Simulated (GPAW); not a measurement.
# 2H-MoTe₂ with the field along z: the electronic dielectric constant after a 1 eV scissors shift

Density-functional gaps are usually too small, and a common repair is to lift all empty bands by one fixed energy. In 2H-MoTe₂, a layered semiconductor, the repair also changes the dielectric constant across the layers, which governs how they screen a gate field and refract light polarised along the stacking axis. The estimate here takes the change from two points of the unshifted dispersion, without summing over the bands again.

The shift of 1 eV is a chosen test value, not a self-energy computed for this material, so the results describe a calculation with shifted bands, not the real crystal.

## What the shift does to each transition

For filled bands $v$, empty bands $c$ and both spins, in Gaussian units,

$$\varepsilon(0)-1=\frac{16\pi e^2}{N_kV}\sum_{\mathbf{k},v,c}\frac{|\langle c|z|v\rangle|^2}{E_{cv}},\qquad E_{cv}=E_c-E_v .$$

Only vertical transitions enter, so the indirect gap of 2H-MoTe₂ plays no part. This form leaves out local fields, the variation of the field inside the cell.

The scissors operator adds $\Delta\sum_c|c\rangle\langle c|$ to the Hamiltonian. Its eigenstates are the old orbitals, so $\langle c|z|v\rangle$ stays as it was and only the denominator becomes $E_{cv}+\Delta$. Each transition's share of $\varepsilon(0)-1$ is therefore multiplied by $E_{cv}/(E_{cv}+\Delta)$.

At photon energy $E$ the factor $1/E_{cv}$ is replaced by the mean of the resonant and antiresonant terms:

$$\frac12\left[\frac1{E_{cv}-E}+\frac1{E_{cv}+E}\right]=\frac{E_{cv}}{E_{cv}^2-E^2}.$$

Its imaginary part gives

$$\varepsilon_2(E)=\frac{8\pi^2e^2}{N_kV}\sum_{\mathbf{k},v,c}|\langle c|z|v\rangle|^2\,\delta(E_{cv}-E),$$

so the absorption spectrum moves up by $\Delta$ with its height kept.

In the momentum form, $|\langle c|z|v\rangle|^2$ is written as $\hbar^2|p_{cv}|^2/(m^2E_{cv}^2)$. Shifting all three energy factors at fixed $p_{cv}$ would scale each share by the cube of the ratio. That is wrong: the scissors operator is nonlocal, and the velocity element must grow by $(E_{cv}+\Delta)/E_{cv}$ to remain consistent with the unchanged position element.

## One oscillator in place of the spectrum

The approximation is to give all transitions one energy $E_0$:

$$\varepsilon(E)-1=\bigl(\varepsilon(0)-1\bigr)\frac{E_0^2}{E_0^2-E^2}.$$

With $q=(\varepsilon(0)-1)/(\varepsilon(E_b)-1)$ this gives $q=1-E_b^2/E_0^2$, hence

$$E_0=\frac{E_b}{\sqrt{1-q}},\qquad f=\frac{E_0}{E_0+\Delta}.$$

| quantity | symbol | value | unit | origin |
| --- | --- | --- | --- | --- |
| origin of the cell | $\text{cell}$ | measured (diffraction) | – | structure |
| k-point mesh of the calculation | $\mathbf{k}$ | 12×12×6 | – | setting of the run |
| Lorentzian broadening of the spectrum | $\eta$ | 0.1 | eV | setting of the run |
| least direct gap on the mesh | $E_g^{dir}$ | 1.025 | eV | computed [1] |
| scissors shift | $\Delta$ | 1 | eV | chosen condition |
| static ε₁, unshifted, without local fields | $\varepsilon(0)$ | 13.436 | – | computed [2] |
| photon energy below the edge | $E_b$ | 0.5133 | eV | chosen condition |
| ε₁ there, unshifted | $\varepsilon(E_b)$ | 13.795 | – | computed [2] |
| static ε₁, unshifted, with local fields (RPA) | $\varepsilon_{LF}(0)$ | 10.16 | – | computed [2] |

[1] Computed: GPAW 26.7.0, DFT, LDA, plane-wave PAW (GPAW data sets), scalar-relativistic, bands on a dense mesh at fixed density.

[2] Computed: GPAW 26.7.0, DFT, LDA, plane-wave PAW (GPAW data sets), scalar-relativistic, linear-response TDDFT, optical limit.

The computed dispersion gives

$$q=\frac{13.436-1}{13.795-1}=0.97194,$$

$$E_0=\frac{0.5133\ \text{eV}}{\sqrt{1-0.97194}}=3.06\ \text{eV}.$$

This is about three times the least direct gap, so most of the response comes from well above the edge. The scaling factor is

$$f=\frac{3.06\ \text{eV}}{3.06\ \text{eV}+1.000\ \text{eV}}=0.7537,$$

and without local fields

$$\varepsilon_\Delta(0)=1+(13.436-1)\times0.7537=10.37.$$

Putting all the strength at the edge gives a strict but loose floor:

$$\varepsilon_{\min}=1+(13.436-1)\times\frac{1.025\ \text{eV}}{1.025\ \text{eV}+1.000\ \text{eV}}=7.295.$$

If the same factor is applied to the value with local fields,

$$\varepsilon_{\Delta,LF}(0)=1+(10.16-1)\times0.7537=7.904,$$

and the refractive index, the square root of $\varepsilon$, falls by

$$-\frac{\delta n}{n}=100\times\left(1-\sqrt{\frac{7.904}{10.16}}\right)\%=12\,\%.$$

| step | symbol | value | unit |
| --- | --- | --- | --- |
| ratio of the susceptibilities | $q$ | 0.97194 | – |
| oscillator energy | $E_0$ | 3.06 | eV |
| scaling factor | $f$ | 0.7537 | – |
| shifted dielectric constant, no local fields | $\varepsilon_\Delta(0)$ | 10.37 | – |
| shifted constant with local fields, same factor | $\varepsilon_{\Delta,LF}(0)$ | 7.904 | – |
| relative fall of the refractive index | $-\delta n/n$ | 12 | % |
| lower bound: all strength at the edge | $\varepsilon_{\min}$ | 7.295 | – |

## The oscillator errs on the low side

Let $u=1/E_{cv}$, and let angle brackets denote the average weighted by each transition's share of the static response. The exact factor is $\langle1/(1+\Delta u)\rangle$. The fit fixes $u_0=1/E_0$ through

$$\frac1{1-E_b^2u_0^2}=\left\langle\frac1{1-E_b^2u^2}\right\rangle .$$

The function on the right rises with $u$ and is convex, so $u_0\ge\langle u\rangle$. The function $1/(1+\Delta u)$ falls and is also convex, so its average is at least its value at $\langle u\rangle$, which is at least $f$. For a sharp spectrum, then, one oscillator can only exaggerate the fall.

The size follows from an expansion in the relative spread $s$ of $u$. For small $E_b$, $u_0\approx\langle u\rangle(1+s^2/2)$, and the exact factor exceeds $f$ by the fraction

$$s^2\left[(1-f)^2+\tfrac12(1-f)\right]\approx\tfrac3{16}s^2,$$

taking $1-f$ as a quarter. I expect the absorption to extend over several eV, with $s$ between a third and a half. That raises $\varepsilon-1$ by two to five per cent, or $\varepsilon$ by 0.2 to 0.5.

## Local fields weaken along with the response

Using the same factor with local fields has a further bias. Picture the crystal as slabs of susceptibility $\chi_s$ filling a fraction $\phi$ of its height, with empty gaps between them, and write $\chi=\varepsilon-1$. A uniform field gives $\chi_0=\phi\chi_s$. In reality the displacement is what stays constant across the layers, so

$$\frac1{\varepsilon_{LF}}=\frac{\phi}{1+\chi_s}+1-\phi
\quad\Rightarrow\quad
\frac1{\chi_{LF}}=\frac1{\chi_0}+\frac{1-\phi}{\phi}.$$

The last term is pure geometry and does not change with the shift. From the unshifted data $\chi_{LF}/\chi_0$ is about three quarters, so $1/\chi_0$ makes up three quarters of $1/\chi_{LF}$ and geometry the remaining quarter. Dividing the first part by $f\approx3/4$ raises the total from 1 to 5/4. The susceptibility with local fields thus falls by a fifth, not a quarter, which puts $\varepsilon$ near 8.3. The spread of transition energies adds another 0.1 to 0.3.

## Committed values

**Without local fields: 10.4, with an error bar of +0.5 and −0.1.** The bar is lopsided because the oscillator errs in a known direction; the small lower part allows for broadening and numerical rounding. The dielectric constant falls by 3.07 in the one-oscillator estimate, and probably by a few tenths less in the full sum.

**With local fields: 8.5 ± 0.4.** This replaces the 7.904 of the common factor. The bar covers the unknown spread and the crudeness of the slabs, since the field also varies within each layer. The fall is about a sixth of the unshifted value, and the refractive index drops by roughly 8 or 9 per cent instead of 12.

Both values are for bands shifted rigidly within the same level of theory. In the real crystal the correction varies from band to band, and electron–hole attraction restores part of the response that the wider gap removes.

## Both bars held, one argument did not

| quantity | model | reference value | unit | model less reference |
| --- | --- | --- | --- | --- |
| without local fields, against the sum over states with shifted bands | 10.37 | 10.78 (a) | – | −0.41 (−3.8 %) |
| with local fields, against the RPA calculation with shifted bands | 7.904 | 8.242 (a) | – | −0.34 (−4.1 %) |

(a) Full calculation, as in [2].

The table tests the bare one-oscillator results. The committed values were 10.4 (+0.5, −0.1) and 8.5 ± 0.4, and both bars contain the reference.

Without local fields, the full sum falls by about 2.7, not 3.07. The miss has the predicted sign: the dispersion below the edge favours low transition energies, so $E_0$ comes out too low for this purpose and the fall too large. The missing four per cent of $\varepsilon-1$ corresponds to a relative spread $s$ of about one half, the top of the expected range. Having argued for a rise of 0.2 to 0.5, I should have raised the central value too, not only stretched the bar.

With local fields, the committed 8.5 is about 0.3 too high, nearly as far off as the bare 7.904 is too low. The slab correction was wrong here. The full calculations reduce $\varepsilon-1$ by nearly the same factor, about 0.79, with and without local fields, so the common factor I rejected was sound; only its value was too low. The refractive index falls by about a tenth, not 8 or 9 per cent.

The likely fault is the assumption of empty gaps. For a susceptibility $\chi(z)$ varying across the layers,

$$\frac1{\varepsilon_{LF}}=\left\langle\frac1{1+\chi(z)}\right\rangle_z .$$

If $\chi(z)$ is well above one everywhere, multiplying it by a common factor multiplies $\varepsilon_{LF}$ by nearly the same factor. Tellurium orbitals reaching into the gaps would push the crystal towards this limit. That explanation is a conjecture; the failure of the slab correction is not.

## Where the estimate applies

The references use the same orbitals and the same rigid shift, so they test the compression of the spectrum into one oscillator, not the real crystal. That compression needs a photon energy well below the edge and a shift small compared with $E_0$. For larger shifts the relative error of $\varepsilon-1$ grows, and the sum over states takes over. Corrections that differ from band to band call for a quasiparticle calculation, and strong electron–hole attraction for the Bethe–Salpeter equation.

The crystal must also be undoped and cold enough to have few free carriers; otherwise a Drude term joins the response. Heating also moves the bands through lattice vibrations. In a static field the ions add their own share. For a few layers, the polarisability of the whole sheet replaces the bulk dielectric constant.

Measured cost of this study's runs, whether or not they are used above (GPAW, LDA, Te2Mo, 6 atoms, cutoff 450 eV), all on 1 thread of Arm Neoverse V2, shared host:

| run | k-mesh | local-field cutoff | runs | wall time |
| --- | --- | --- | --- | --- |
| SCF | 7×7×2 | – | 1 | 34 s |
| states at fixed density | 12×12×6 | – | 1 | 17 min |
| dielectric function | 12×12×6 | 60 eV | 2 | 2.1 min each |

Each time is that of one step. Some steps read the files of earlier runs, which need not all be listed here.

[Starting structures of one or more of these runs were taken from the Crystallography Open Database.]
